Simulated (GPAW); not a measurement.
Two runs on LiHF2 (C2/m).

The structure is monoclinic, space group C2/m (No. 12). Conventional cell: a = 5.095 Å, b = 3.070 Å, c = 4.903 Å, α = 90.00°, β = 121.02°, γ = 90.00°. Nearest to Li lie 6 F at 2.00 to 2.04 Å. H has 2 F at 1.14 Å nearest. Nearest to F lie 1 H at 1.14 Å and 3 Li at 2.00 to 2.04 Å. Farther neighbours and most contacts between anions are not listed.

```xyz
4
Lattice="2.5475 -1.5349 0.0000 2.5475 1.5349 0.0000 -2.5269 0.0000 4.2015" Properties=species:S:1:pos:R:3 pbc="T T T"
Li    0.0000    0.0000    0.0000
H    -1.2635    0.0000    2.1008
F    -0.8280    0.0000    3.1541
F     3.3961    0.0000    1.0474
```

The cell and positions are those that the Materials Project relaxed with its own functionals (PBE, PBE+U or r2SCAN), kept fixed.

The first (GPAW, G0W0 on LDA, PAW, 4×4×2 mesh, 51 bands, screening to 78 eV, Godby-Needs plasmon pole) moved the gap on the mesh from 8.17 eV to 12.47 eV.

Question: What gap does the second give (GPAW, one-shot PBE0 on LDA, PAW, 4×4×2 mesh, static)?

11.69 eV, that is −0.78 eV from the first. A hybrid holds a fixed share of exchange, and no screening is computed.

The 4×4×2 mesh is coarse for this cell, which bears on the long-range parts of exchange and screening.

Measured cost of this study's runs, whether or not they are used above (GPAW, LiHF2, 4 atoms, cutoff 600 eV), all on 4 MPI ranks of Arm Neoverse V1, shared host:

| run | level | k-mesh | bands | screening cutoff | frequencies | wall time |
| --- | --- | --- | --- | --- | --- | --- |
| SCF | LDA | 10×10×6 | – | – | – | 19 s |
| states at fixed density | LDA | 4×4×2 | 120 | – | – | 12 s |
| G0W0 | LDA | 4×4×2 | 51 | 78 eV | plasmon pole | 12 s |
| hybrid levels | PBE0 on LDA | 4×4×2 | – | – | – | 3 s |

Each time is that of one step. Some steps read the files of earlier runs, which need not all be listed here.

[Paths, hosts, dates, memory and timing lines, banners, echoed tables and standing remarks are left out of the program output.]

[Logs are printed without paths, hosts, clocks, repeated set-up lines and the standing remarks that a program may print on its own settings, such as how far it seeks lower states.]

[Runs of the session that timed out or met a known fault of the program may be left out.]

[Hosts, paths, dates, database ids (printed as entryN), source tags and the programs' standing remarks are cut or masked in the printed files.]
